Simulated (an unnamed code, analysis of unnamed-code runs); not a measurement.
# MgB2C2 (Pnnm), nudged elastic band: V_Mg hop (2.8 Å) (q = 0), part 2 of 3

Aim: the barrier of one jump in MgB2C2 (Pnnm) at charge 0: V_Mg hop (2.8 Å). The model is a cell of 60 host atoms with 1 Mg taken out; Mg is the atom that moves.

unnamed code; plane-wave PAW DFT, PBEsol; nudged elastic band between two relaxed defect structures.

So far: Set-up; Relaxation of the start point, charge 0; Relaxation of the end point, charge 0.

### 4. Nudged elastic band, charge 0

5 movable images are laid between the ends on straight lines. Each image feels the true force across the path and a spring force along it. The highest image is set to climb to the top of the path.

This step: plane-wave PAW DFT, PBEsol; nudged elastic band between two relaxed defect structures.

Input file q0.neb/input.yaml:

```yaml
crystal:
  lattice:
    - [4.61704896, 7.1710112, 0.0]
    - [-4.61704896, 7.1710112, 0.0]
    - [0.0, 0.0, 8.29768847]
  atoms:
    - { symbol: Mg, position: [-0.00024828, 0.50012, 0.16663554] }
    - { symbol: Mg, position: [0.49962545, 0.00038515, 0.16667027] }
    - { symbol: Mg, position: [-0.00032079, 0.00028349, -2.374e-05] }
    - { symbol: Mg, position: [0.49963125, 0.500323, -0.01821371] }
    - { symbol: B, position: [0.3011345, 0.4329011, 0.16669218] }
    - { symbol: B, position: [0.80022752, 0.93084432, 0.16669592] }
    - { symbol: B, position: [0.19912537, 0.06975684, 0.1666389] }
    - { symbol: B, position: [0.69821771, 0.56770385, 0.16662664] }
    - { symbol: B, position: [0.43335121, 0.79990659, -0.0006726] }
    - { symbol: B, position: [0.92875183, 0.30045255, -0.00030715] }
    - { symbol: B, position: [0.0705471, 0.7000889, -0.00021139] }
    - { symbol: B, position: [0.56602797, 0.2007094, -0.00064089] }
    - { symbol: C, position: [0.00517906, 0.21536021, 0.1666216] }
    - { symbol: C, position: [0.5072123, 0.71538128, 0.16664986] }
    - { symbol: C, position: [0.49215747, 0.28521846, 0.16664694] }
    - { symbol: C, position: [0.99415345, 0.78519532, 0.16665826] }
    - { symbol: C, position: [0.21569794, 0.50741918, -0.00061115] }
    - { symbol: C, position: [0.71554288, 0.00690727, 0.00025084] }
    - { symbol: C, position: [0.28385332, 0.99371666, 0.00021095] }
    - { symbol: C, position: [0.78358477, 0.49308281, -0.00063335] }
    - { symbol: Mg, position: [-0.00027042, 0.5001527, 0.50052348] }
    - { symbol: Mg, position: [0.49967517, 0.00032257, 0.50099027] }
    - { symbol: Mg, position: [-0.00024961, 0.00023114, 0.33328836] }
    - { symbol: Mg, position: [0.4996432, 0.50035038, 0.35143734] }
    - { symbol: B, position: [0.29959912, 0.43025133, 0.50279669] }
    - { symbol: B, position: [0.79983869, 0.93148639, 0.50032713] }
    - { symbol: B, position: [0.19952704, 0.06912463, 0.50028512] }
    - { symbol: B, position: [0.699778, 0.57035525, 0.50273519] }
    - { symbol: B, position: [0.43335842, 0.79990416, 0.33397281] }
    - { symbol: B, position: [0.92873295, 0.30044246, 0.33354844] }
    - { symbol: B, position: [0.07054692, 0.70008963, 0.33361112] }
    - { symbol: B, position: [0.56605458, 0.20074012, 0.33398807] }
    - { symbol: C, position: [0.00584801, 0.21531869, 0.50004718] }
    - { symbol: C, position: [0.51039753, 0.71909473, 0.49978255] }
    - { symbol: C, position: [0.48902719, 0.28153013, 0.49978686] }
    - { symbol: C, position: [0.99344359, 0.78513952, 0.50008177] }
    - { symbol: C, position: [0.21576072, 0.50746235, 0.33392354] }
    - { symbol: C, position: [0.71554854, 0.0069312, 0.33310648] }
    - { symbol: C, position: [0.28385057, 0.99370547, 0.33305847] }
    - { symbol: C, position: [0.78363971, 0.49311671, 0.33391457] }
    - { symbol: Mg, position: [-0.00034487, 0.50025068, 0.83273582] }
    - { symbol: Mg, position: [0.49966543, 0.00033907, 0.83228915] }
    - { symbol: Mg, position: [-0.00020468, 0.00019814, 0.66665061] }
    - { symbol: B, position: [0.29953772, 0.43017867, 0.83062364] }
    - { symbol: B, position: [0.79981414, 0.93146884, 0.83304893] }
    - { symbol: B, position: [0.19953335, 0.06913313, 0.83301255] }
    - { symbol: B, position: [0.69974878, 0.57032812, 0.83052861] }
    - { symbol: B, position: [0.43296414, 0.79291463, 0.66664381] }
    - { symbol: B, position: [0.92793214, 0.3024981, 0.66663026] }
    - { symbol: B, position: [0.07135071, 0.69799568, 0.66668971] }
    - { symbol: B, position: [0.56643414, 0.2077286, 0.66666323] }
    - { symbol: C, position: [0.00588575, 0.21533861, 0.83321607] }
    - { symbol: C, position: [0.51038167, 0.71911585, 0.83352006] }
    - { symbol: C, position: [0.48894809, 0.28148689, 0.83352693] }
    - { symbol: C, position: [0.99346223, 0.78514507, 0.83322721] }
    - { symbol: C, position: [0.21179585, 0.50411085, 0.66666069] }
    - { symbol: C, position: [0.71532421, 0.01003137, 0.6666766] }
    - { symbol: C, position: [0.28408728, 0.99061615, 0.66663532] }
    - { symbol: C, position: [0.78754515, 0.49637237, 0.66665307] }
basis:
  ecutwfc: 420
  xc_grid: 2
hamiltonian:
  xc: pbesol
kpoints:
  mp_grid: { grid: [1, 1, 1] }
scf:
  occupations: { method: fixed }
  max_iter: 80
output:
  forces: true
neb:
  images: 5
  f_tol: 0.05
  climbing: true
  initial_path: linear
  max_iterations: 45
  order_check: false
  final_atoms:
    - { symbol: Mg, position: [-0.00026441, 0.50011391, 0.16701638] }
    - { symbol: Mg, position: [0.49965438, 0.00033845, 0.16743554] }
[... 21 atom lines left out ...]
    - { symbol: Mg, position: [0.49961172, 0.50031158, 0.64814309] }
    - { symbol: B, position: [0.29950817, 0.43022159, 0.49706559] }
[... 2 atom lines left out ...]
    - { symbol: B, position: [0.69976226, 0.57030268, 0.49704154] }
    - { symbol: B, position: [0.43295017, 0.79293701, 0.33312424] }
[... 2 atom lines left out ...]
    - { symbol: B, position: [0.56638283, 0.20772172, 0.33312091] }
[... 1 atom line left out ...]
    - { symbol: C, position: [0.51038548, 0.71907162, 0.49998291] }
    - { symbol: C, position: [0.48891366, 0.28150259, 0.49996359] }
[... 1 atom line left out ...]
    - { symbol: C, position: [0.2117798, 0.50414506, 0.33312644] }
[... 2 atom lines left out ...]
    - { symbol: C, position: [0.78756413, 0.49638211, 0.33312005] }
[... 7 atom lines left out ...]
    - { symbol: B, position: [0.43333859, 0.79987925, 0.66581178] }
[... 2 atom lines left out ...]
    - { symbol: B, position: [0.56597759, 0.20075671, 0.66580787] }
[... 7 atom lines left out ...]
    - { symbol: C, position: [0.7836219, 0.49303554, 0.66585912] }
```

Command:

```console
$ dft run input.yaml --threads 4 --pin off --max-ram 7536MiB --backend cpu --events-out ev --progress --plain --runs-dir out
```

Numbers of over 12 decimals in the logs are rounded to 6 here.

The log of the run:

```text
[...]
Warning: neb: disabling space-group detection — the band's intermediate images generally break the endpoint symmetry, so no spatial operation reduces the k-mesh or symmetrises the density, except that a semilocal band can use its path's symmetry ahead of [...]
[...]
parallel-image band execution: 4 concurrent image workers
NEB image 0
Crystal: 59 atoms, lattice volume = 549.455 Å³
Basis set: ecut = 420 eV, 10723 PW (Γ), exchange–correlation on 120×120×120 points (8 copies of the dense FFT grid, shifted against one another)
Bands: 198, of which v1, the nominal top of the filled ones, is band 139 counted from 1 (138 counted from 0)
Symmetry: 1 space group operations
k-points: 1
[...]
SCF iter   1: F=—  HF=-30624.180953 eV  |F-HF|=—  |Δ(HF+E_count)|=         —  Δρ=1.03e-2  dr2=5.59e-1  ethr=1.77e-3  ⟨swp⟩=5.0  Hψ=654  notcnv=0  defer=56
[...]
SCF iter   9: F=-30624.023758 eV  HF=-30624.023758 eV  |F-HF|=1.30e-9  |Δ(HF+E_count)|=   4.64e-8  Δρ=1.16e-6  dr2=9.83e-9  ethr=3.60e-11  ⟨swp⟩=4.0  Hψ=550  notcnv=0
SCF 1 converged in 9 iterations: F = -30624.023758 eV  dr2 = 9.83e-9
[...]
NSCF: frozen V_eff on 1 k-points
NEB image 6
SCF iter   1: F=—  HF=-30624.180876 eV  |F-HF|=—  |Δ(HF+E_count)|=         —  Δρ=1.03e-2  dr2=5.59e-1  ethr=1.77e-3  ⟨swp⟩=5.0  Hψ=654  notcnv=0  defer=56
[...]
SCF iter   9: F=-30624.023758 eV  HF=-30624.023758 eV  |F-HF|=1.60e-9  |Δ(HF+E_count)|=   4.69e-8  Δρ=1.17e-6  dr2=1.02e-8  ethr=3.60e-11  ⟨swp⟩=4.0  Hψ=550  notcnv=0
SCF 2 converged in 9 iterations: F = -30624.023758 eV  dr2 = 1.02e-8
[...]
NEB end point (image 0): max|allowed force component| = 1.500e-2 eV/Å (the criterion of neb.relax_end_points is 1.000e-2)
NEB end point (image 6): max|allowed force component| = 1.299e-2 eV/Å (the criterion of neb.relax_end_points is 1.000e-2)
NEB image 1
SCF iter   1: F=—  HF=-30623.740536 eV  |F-HF|=—  |Δ(HF+E_count)|=         —  Δρ=1.03e-2  dr2=5.57e-1  ethr=1.77e-3  ⟨swp⟩=5.0  Hψ=654  notcnv=0  defer=56
[...]
SCF iter   9: F=-30623.581808 eV  HF=-30623.581808 eV  |F-HF|=1.49e-9  |Δ(HF+E_count)|=   4.10e-8  Δρ=1.15e-6  dr2=9.78e-9  ethr=3.60e-11  ⟨swp⟩=4.0  Hψ=547  notcnv=0
SCF 3 converged in 9 iterations: F = -30623.581808 eV  dr2 = 9.78e-9
NEB image 2
SCF iter   1: F=—  HF=-30622.839818 eV  |F-HF|=—  |Δ(HF+E_count)|=         —  Δρ=1.03e-2  dr2=5.60e-1  ethr=1.77e-3  ⟨swp⟩=5.0  Hψ=660  notcnv=0  defer=56
[...]
SCF iter   9: F=-30622.678115 eV  HF=-30622.678115 eV  |F-HF|=3.27e-9  |Δ(HF+E_count)|=   2.17e-8  Δρ=1.17e-6  dr2=1.17e-8  ethr=3.60e-11  ⟨swp⟩=4.0  Hψ=484  notcnv=0
SCF 4 converged in 9 iterations: F = -30622.678115 eV  dr2 = 1.17e-8
NEB image 3
SCF iter   1: F=—  HF=-30622.365462 eV  |F-HF|=—  |Δ(HF+E_count)|=         —  Δρ=1.03e-2  dr2=5.74e-1  ethr=1.77e-3  ⟨swp⟩=5.0  Hψ=616  notcnv=0  defer=56
[...]
SCF iter   9: F=-30622.202944 eV  HF=-30622.202944 eV  |F-HF|=2.16e-9  |Δ(HF+E_count)|=   1.48e-8  Δρ=1.05e-6  dr2=8.65e-9  ethr=3.60e-11  ⟨swp⟩=4.0  Hψ=483  notcnv=0
SCF 5 converged in 9 iterations: F = -30622.202944 eV  dr2 = 8.65e-9
NEB image 4
SCF iter   1: F=—  HF=-30622.836905 eV  |F-HF|=—  |Δ(HF+E_count)|=         —  Δρ=1.03e-2  dr2=5.60e-1  ethr=1.77e-3  ⟨swp⟩=5.0  Hψ=659  notcnv=0  defer=56
[...]
SCF iter   9: F=-30622.675365 eV  HF=-30622.675365 eV  |F-HF|=3.86e-9  |Δ(HF+E_count)|=   2.17e-8  Δρ=1.18e-6  dr2=1.23e-8  ethr=3.60e-11  ⟨swp⟩=4.0  Hψ=484  notcnv=0
SCF 6 converged in 9 iterations: F = -30622.675365 eV  dr2 = 1.23e-8
NEB image 5
SCF iter   1: F=—  HF=-30623.737798 eV  |F-HF|=—  |Δ(HF+E_count)|=         —  Δρ=1.03e-2  dr2=5.57e-1  ethr=1.77e-3  ⟨swp⟩=5.0  Hψ=654  notcnv=0  defer=56
[...]
SCF iter   9: F=-30623.579147 eV  HF=-30623.579147 eV  |F-HF|=1.82e-9  |Δ(HF+E_count)|=   4.13e-8  Δρ=1.16e-6  dr2=1.01e-8  ethr=3.60e-11  ⟨swp⟩=4.0  Hψ=530  notcnv=0
SCF 7 converged in 9 iterations: F = -30623.579147 eV  dr2 = 1.01e-8
NEB iter   1: max|band force component| = 2.619e0 eV/Å  barrier→ = 1.8208 eV  barrier← = 1.8208 eV  Δτ_max = 0.1069 Å  (63 SCF iters)
NEB image 1
[...]
SCF iter   7: F=-30623.715995 eV  HF=-30623.715995 eV  |F-HF|=1.40e-9  |Δ(HF+E_count)|=   9.05e-8  Δρ=2.85e-6  dr2=6.51e-8  ethr=3.60e-11  ⟨swp⟩=4.0  Hψ=572  notcnv=0
SCF 8 converged in 7 iterations: F = -30623.715995 eV  dr2 = 6.51e-8
NEB image 2
[...]
SCF iter   8: F=-30623.121660 eV  HF=-30623.121660 eV  |F-HF|=1.57e-9  |Δ(HF+E_count)|=   2.99e-8  Δρ=1.04e-6  dr2=8.83e-9  ethr=3.60e-11  ⟨swp⟩=4.0  Hψ=484  notcnv=0
SCF 9 converged in 8 iterations: F = -30623.121660 eV  dr2 = 8.83e-9
NEB image 3
[...]
SCF iter   8: F=-30622.822656 eV  HF=-30622.822656 eV  |F-HF|=2.69e-9  |Δ(HF+E_count)|=   2.87e-8  Δρ=1.06e-6  dr2=8.36e-9  ethr=3.60e-11  ⟨swp⟩=4.0  Hψ=485  notcnv=0
SCF 10 converged in 8 iterations: F = -30622.822656 eV  dr2 = 8.36e-9
NEB image 4
[...]
SCF iter   8: F=-30623.119625 eV  HF=-30623.119625 eV  |F-HF|=1.33e-9  |Δ(HF+E_count)|=   2.98e-8  Δρ=1.04e-6  dr2=9.07e-9  ethr=3.60e-11  ⟨swp⟩=4.0  Hψ=484  notcnv=0
SCF 11 converged in 8 iterations: F = -30623.119625 eV  dr2 = 9.07e-9
NEB image 5
[...]
SCF iter   7: F=-30623.713908 eV  HF=-30623.713908 eV  |F-HF|=1.08e-9  |Δ(HF+E_count)|=   8.97e-8  Δρ=2.85e-6  dr2=6.49e-8  ethr=3.60e-11  ⟨swp⟩=4.0  Hψ=572  notcnv=0
SCF 12 converged in 7 iterations: F = -30623.713908 eV  dr2 = 6.49e-8
NEB iter   2: max|band force component| = 1.128e0 eV/Å  barrier→ = 1.2011 eV  barrier← = 1.2011 eV  Δτ_max = 0.0778 Å  (38 SCF iters)
NEB image 1
[...]
SCF iter   8: F=-30623.755644 eV  HF=-30623.755644 eV  |F-HF|=1.01e-9  |Δ(HF+E_count)|=   1.91e-8  Δρ=7.89e-7  dr2=4.92e-9  ethr=3.60e-11  ⟨swp⟩=4.0  Hψ=461  notcnv=0
SCF 13 converged in 8 iterations: F = -30623.755644 eV  dr2 = 4.92e-9
NEB image 2
[...]
SCF iter   8: F=-30623.238647 eV  HF=-30623.238647 eV  |F-HF|=1.87e-9  |Δ(HF+E_count)|=   1.86e-8  Δρ=1.09e-6  dr2=8.49e-9  ethr=3.60e-11  ⟨swp⟩=4.0  Hψ=527  notcnv=0
SCF 14 converged in 8 iterations: F = -30623.238647 eV  dr2 = 8.49e-9
NEB image 3
[...]
SCF iter   8: F=-30622.985498 eV  HF=-30622.985498 eV  |F-HF|=1.87e-9  |Δ(HF+E_count)|=   1.18e-8  Δρ=1.21e-6  dr2=1.02e-8  ethr=3.60e-11  ⟨swp⟩=4.0  Hψ=543  notcnv=0
SCF 15 converged in 8 iterations: F = -30622.985498 eV  dr2 = 1.02e-8
NEB image 4
[...]
NEB image 1
[...]
SCF iter   5: F=-30623.760212 eV  HF=-30623.760212 eV  |F-HF|=4.62e-10  |Δ(HF+E_count)|=   5.51e-8  Δρ=2.35e-6  dr2=3.46e-8  ethr=3.60e-11  ⟨swp⟩=4.0  Hψ=488  notcnv=0
SCF 23 converged in 5 iterations: F = -30623.760212 eV  dr2 = 3.46e-8
NEB image 2
[...]
SCF iter   5: F=-30623.245343 eV  HF=-30623.245343 eV  |F-HF|=2.07e-10  |Δ(HF+E_count)|=   5.12e-8  Δρ=2.35e-6  dr2=3.42e-8  ethr=3.60e-11  ⟨swp⟩=4.0  Hψ=498  notcnv=0
SCF 24 converged in 5 iterations: F = -30623.245343 eV  dr2 = 3.42e-8
NEB image 3
[...]
SCF iter   5: F=-30622.992860 eV  HF=-30622.992860 eV  |F-HF|=0.00e0  |Δ(HF+E_count)|=   4.37e-8  Δρ=2.39e-6  dr2=3.53e-8  ethr=3.60e-11  ⟨swp⟩=4.0  Hψ=575  notcnv=0
SCF 25 converged in 5 iterations: F = -30622.992860 eV  dr2 = 3.53e-8
NEB image 4
[...]
SCF iter   5: F=-30623.244557 eV  HF=-30623.244557 eV  |F-HF|=1.78e-9  |Δ(HF+E_count)|=   5.06e-8  Δρ=2.38e-6  dr2=3.63e-8  ethr=3.60e-11  ⟨swp⟩=4.0  Hψ=498  notcnv=0
SCF 26 converged in 5 iterations: F = -30623.244557 eV  dr2 = 3.63e-8
NEB image 5
[...]
SCF iter   5: F=-30623.758975 eV  HF=-30623.758975 eV  |F-HF|=3.65e-9  |Δ(HF+E_count)|=   5.51e-8  Δρ=2.42e-6  dr2=3.82e-8  ethr=3.60e-11  ⟨swp⟩=4.0  Hψ=488  notcnv=0
SCF 27 converged in 5 iterations: F = -30623.758975 eV  dr2 = 3.82e-8
NEB image 1
[...]
NEB image 2
[...]
NEB image 4
[...]
NEB image 5
[...]
NEB image 3
[...]
the band table was solved once a step of the walk had ended and its energy, with any forces and stress, was formed, with the checks that follow a solve (946 applications of the Hamiltonian). They found nothing against the state; [...]
NEB iter   5: max|band force component| = 1.956e-2 eV/Å  barrier→ = 1.0309 eV  barrier← = 1.0309 eV  CI = image 3  Δτ_max = 0.0000 Å  (25 SCF iters)
SCF converged after 5 iterations
Free energy (F): -30622.992860 eV
[...]
Internal energy: -30622.992860 eV  (E = F + TS)
E sigma→0 (E₀):  -30622.992860 eV
Fermi energy:    7.143529 eV
[...]
--- Forces (eV/Å), atoms counted from 1 ---
  atom   1  Mg    -0.00054079     0.00032079    -0.00164694
  atom   2  Mg     0.00022551     0.00012182    -0.00201097
  [... 21 atoms left out ...]
  atom  24  Mg     0.00005024    -0.00009699    -0.00048521
  atom  25  B      0.01955857     0.00931322    -0.00054074
  [... 2 atoms left out ...]
  atom  28  B     -0.01906239    -0.00920920     0.00024551
  atom  29  B     -0.00682710     0.00261964     0.00052617
  [... 2 atoms left out ...]
  atom  32  B      0.00713231    -0.00275178    -0.00003113
  [... 1 atom left out ...]
  atom  34  C      0.01100022    -0.01150225     0.00015019
  atom  35  C     -0.01138449     0.01150384     0.00067067
  [... 4 atoms left out ...]
  atom  40  C     -0.00031721    -0.00061947    -0.00115766
  [... 7 atoms left out ...]
  atom  48  B     -0.00685108     0.00268690    -0.00043342
  [... 2 atoms left out ...]
  atom  51  B      0.00706421    -0.00279986    -0.00093849
  [... 8 atoms left out ...]
  max |Σ_I F_I| component: 1.32e-5 eV/Å
--- Band table (eV) ---
[...]
this run last wrote the band of iteration 5 to <dir>
--- NEB band (7 images, 5 band iterations, 196 SCF iterations) ---
  forward barrier  = 1.030898 eV
  backward barrier = 1.030899 eV
  climbing image's point = of an order that was not read
  energies are F+E_penalty+E_count in eV, relative to image 0
  image     s (Å)  Δ vs image 0  max|band force component| (eV/Å)
      0    0.0000      0.000000                                 —
      1    0.4384      0.263546                          7.162e-3
      2    0.8768      0.778414                          1.402e-2
  *   3    1.3149      1.030898                          1.956e-2
      4    1.7527      0.779200                          1.406e-2
      5    2.1906      0.264783                          7.307e-3
      6    2.6287     -0.000001                                 —
  climbing-image geometry (image 3):
  cell:  # Å, volume = 549.4548 Å³
    - [4.61704896, 7.1710112, 0.0]
    - [-4.61704896, 7.1710112, 0.0]
    - [0.0, 0.0, 8.29768847]
  atoms:
    - { symbol: Mg, position: [-0.000309, 0.500246, 0.165782] }
    - { symbol: Mg, position: [0.499666, 0.000295, 0.165764] }
    - { symbol: Mg, position: [-0.000328, 0.000279, -0.000115] }
    - { symbol: Mg, position: [0.499666, 0.500292, -0.000115] }
    - { symbol: B, position: [0.301988, 0.430683, 0.168570] }
    - { symbol: B, position: [0.801469, 0.929973, 0.166717] }
    - { symbol: B, position: [0.197873, 0.070596, 0.166708] }
    - { symbol: B, position: [0.697362, 0.569884, 0.168558] }
    - { symbol: B, position: [0.432723, 0.800934, -0.000117] }
    - { symbol: B, position: [0.926806, 0.300960, -0.000118] }
    - { symbol: B, position: [0.072525, 0.699597, -0.000106] }
    - { symbol: B, position: [0.566630, 0.199641, -0.000109] }
    - { symbol: C, position: [0.003651, 0.216409, 0.166670] }
    - { symbol: C, position: [0.508885, 0.719328, 0.166447] }
    - { symbol: C, position: [0.490469, 0.281242, 0.166451] }
    - { symbol: C, position: [0.995686, 0.784140, 0.166676] }
    - { symbol: C, position: [0.218286, 0.507594, -0.000110] }
    - { symbol: C, position: [0.717084, 0.005720, -0.000112] }
    - { symbol: C, position: [0.282268, 0.994853, -0.000116] }
    - { symbol: C, position: [0.781061, 0.492964, -0.000117] }
    - { symbol: Mg, position: [-0.000325, 0.500261, 0.499885] }
    - { symbol: Mg, position: [0.499673, 0.000286, 0.499885] }
    - { symbol: Mg, position: [-0.000310, 0.000268, 0.332930] }
    - { symbol: Mg, position: [0.499637, 0.500310, 0.499864] }
    - { symbol: B, position: [0.289144, 0.416554, 0.499895] }
    - { symbol: B, position: [0.800356, 0.930465, 0.499892] }
    - { symbol: B, position: [0.198989, 0.070110, 0.499883] }
    - { symbol: B, position: [0.710198, 0.583998, 0.499882] }
    - { symbol: B, position: [0.435474, 0.800084, 0.332227] }
    - { symbol: B, position: [0.927674, 0.303405, 0.333442] }
    - { symbol: B, position: [0.071654, 0.697148, 0.333451] }
    - { symbol: B, position: [0.563881, 0.200494, 0.332236] }
    - { symbol: C, position: [0.004675, 0.216830, 0.499884] }
    - { symbol: C, position: [0.520073, 0.732347, 0.499882] }
    - { symbol: C, position: [0.479283, 0.268224, 0.499888] }
    - { symbol: C, position: [0.994662, 0.783720, 0.499889] }
    - { symbol: C, position: [0.211847, 0.501340, 0.334140] }
    - { symbol: C, position: [0.716537, 0.007121, 0.332757] }
    - { symbol: C, position: [0.282816, 0.993454, 0.332752] }
    - { symbol: C, position: [0.787502, 0.499216, 0.334131] }
    - { symbol: Mg, position: [-0.000336, 0.500282, 0.833988] }
    - { symbol: Mg, position: [0.499667, 0.000292, 0.834005] }
    - { symbol: Mg, position: [-0.000296, 0.000260, 0.666841] }
    - { symbol: B, position: [0.301982, 0.430679, 0.831218] }
    - { symbol: B, position: [0.801469, 0.929975, 0.833065] }
    - { symbol: B, position: [0.197873, 0.070597, 0.833059] }
    - { symbol: B, position: [0.697357, 0.569880, 0.831206] }
    - { symbol: B, position: [0.435472, 0.800082, 0.667538] }
    - { symbol: B, position: [0.927675, 0.303404, 0.666325] }
    - { symbol: B, position: [0.071655, 0.697147, 0.666333] }
    - { symbol: B, position: [0.563880, 0.200494, 0.667546] }
    - { symbol: C, position: [0.003651, 0.216409, 0.833097] }
    - { symbol: C, position: [0.508882, 0.719326, 0.833319] }
    - { symbol: C, position: [0.490465, 0.281240, 0.833324] }
    - { symbol: C, position: [0.995686, 0.784140, 0.833102] }
    - { symbol: C, position: [0.211844, 0.501337, 0.665640] }
    - { symbol: C, position: [0.716537, 0.007121, 0.667019] }
    - { symbol: C, position: [0.282816, 0.993453, 0.667015] }
    - { symbol: C, position: [0.787499, 0.499214, 0.665633] }
```

Run time: 51 s. Hardware: 4 threads of Intel Xeon Platinum 8488C (Sapphire Rapids), shared host; peak memory 1.9 GiB.

Images along the path:

| image | path (Å) | energy (eV) | Mg24: x, y, z (Å) |
| --- | --- | --- | --- |
| 0 | 0.000 | 0.0000 | -0.003, 7.171, 2.916 |
| 1 | 0.438 | 0.2635 | -0.003, 7.171, 3.289 |
| 2 | 0.877 | 0.7784 | -0.003, 7.171, 3.712 |
| 3 | 1.315 | 1.0309 | -0.003, 7.171, 4.148 |
| 4 | 1.753 | 0.7792 | -0.003, 7.171, 4.583 |
| 5 | 2.191 | 0.2648 | -0.003, 7.171, 5.006 |
| 6 | 2.629 | 0.0000 | -0.003, 7.170, 5.378 |

Numbers from this step:

- free energy: -30622.9929 eV
- barrier forward: 1.031 eV
- barrier backward: 1.031 eV
- end less start: -6.36e-7 eV
- hop length: 2.462 Å

Track of the atom that was set to move:

| image | x (Å) | y (Å) | z (Å) | nearest neighbour | distance (Å) |
| --- | --- | --- | --- | --- | --- |
| 0 | -0.003 | 7.171 | 2.916 | C | 2.268 |
| 1 | -0.003 | 7.171 | 3.289 | C | 2.169 |
| 2 | -0.003 | 7.171 | 3.712 | C | 2.086 |
| 3 | -0.003 | 7.171 | 4.148 | C | 2.057 |
| 4 | -0.003 | 7.171 | 4.583 | C | 2.086 |
| 5 | -0.003 | 7.171 | 5.006 | C | 2.169 |
| 6 | -0.003 | 7.17 | 5.378 | C | 2.268 |

The band met its tolerance of 0.05 eV/Å after 5 iterations, with image 3 on top (the start counts as 0). Mg24, which moves farthest between the ends, has 6 C at 2.27 to 2.41 Å and 6 B at 2.38 to 2.52 Å nearest at the start and 2 C at 2.06 Å and 2 B at 2.19 Å at the top.

(Part 2 of 3 ends here.)

[Logs are printed without paths, hosts, clocks, repeated set-up lines and the standing remarks that a program may print on its own settings, such as how far it seeks lower states.]

[Hosts, paths, dates, database ids (printed as entryN), source tags and the programs' standing remarks are cut or masked in the printed files.]
